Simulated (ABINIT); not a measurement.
Two runs on BN (P6_3/mmc).

```xyz
4
Lattice="2.5040 0.0000 0.0000 -1.2520 2.1685 0.0000 0.0000 0.0000 6.6612" Properties=species:S:1:pos:R:3 pbc="T T T"
B     0.0000    1.4457    1.6653
B     1.2520    0.7228    4.9959
N     0.0000    1.4457    4.9959
N     1.2520    0.7228    1.6653
```

The cell and positions come from the Crystallography Open Database and are kept as given unless a step says otherwise.

The first (ABINIT, G0W0 on LDA, norm-conserving files, 6×6×2 mesh, 206 bands, screening to 244.9 eV, Godby-Needs plasmon pole) moved the gap on the mesh from 4.12 eV to 5.77 eV.

Question: What gap does the second give (ABINIT, G0W0 on LDA, norm-conserving files, 6×6×2 mesh, 206 bands, screening to 244.9 eV, contour deformation)?

5.80 eV, that is +0.04 eV from the first. These two treatments agree here; that need not hold for other pole counts or grids.

The 6×6×2 mesh is coarse for this cell, which bears on the long-range parts of exchange and screening.

Measured cost of this study's runs, whether or not they are used above (ABINIT, LDA, BN, 4 atoms, cutoff 36 Ha), all on 4 MPI ranks of Arm Neoverse V1, shared host:

| run | k-mesh | bands | screening cutoff | frequencies | wall time |
| --- | --- | --- | --- | --- | --- |
| SCF | 9×9×4 | – | – | – | 12 s |
| states at fixed density | 6×6×2 | 214 | – | – | 66 s |
| screening | 6×6×2 | 206 | 9 Ha | plasmon pole | 2.1 min |
| G0W0 self-energy | 6×6×2 | 206 | 9 Ha | plasmon pole | 25 min |
| screening | 6×6×2 | 206 | 9 Ha | – | 22 min |
| G0W0 self-energy | 6×6×2 | 206 | 9 Ha | contour deformation | 13 min |

Each time is that of one step. Some steps read the files of earlier runs, which need not all be listed here.

[Paths, hosts, dates, memory and timing lines, banners, echoed tables and standing remarks are left out of the program output.]

[Logs are printed without paths, hosts, clocks, repeated set-up lines and the standing remarks that a program may print on its own settings, such as how far it seeks lower states.]

[Runs of the session that timed out or met a known fault of the program may be left out.]

[Hosts, paths, dates, database ids (printed as entryN), source tags and the programs' standing remarks are cut or masked in the printed files.]

[G0W0 gaps are taken among the corrected bands and points alone; a level outside them can change the order at an edge.]

[Where the unnamed code stands beside ABINIT at settings called matched, ABINIT's density can come from a denser mesh and the files from another edition; pairs whose starting gaps differed by over 0.03 eV were left out, so agreement reads better than it is.]
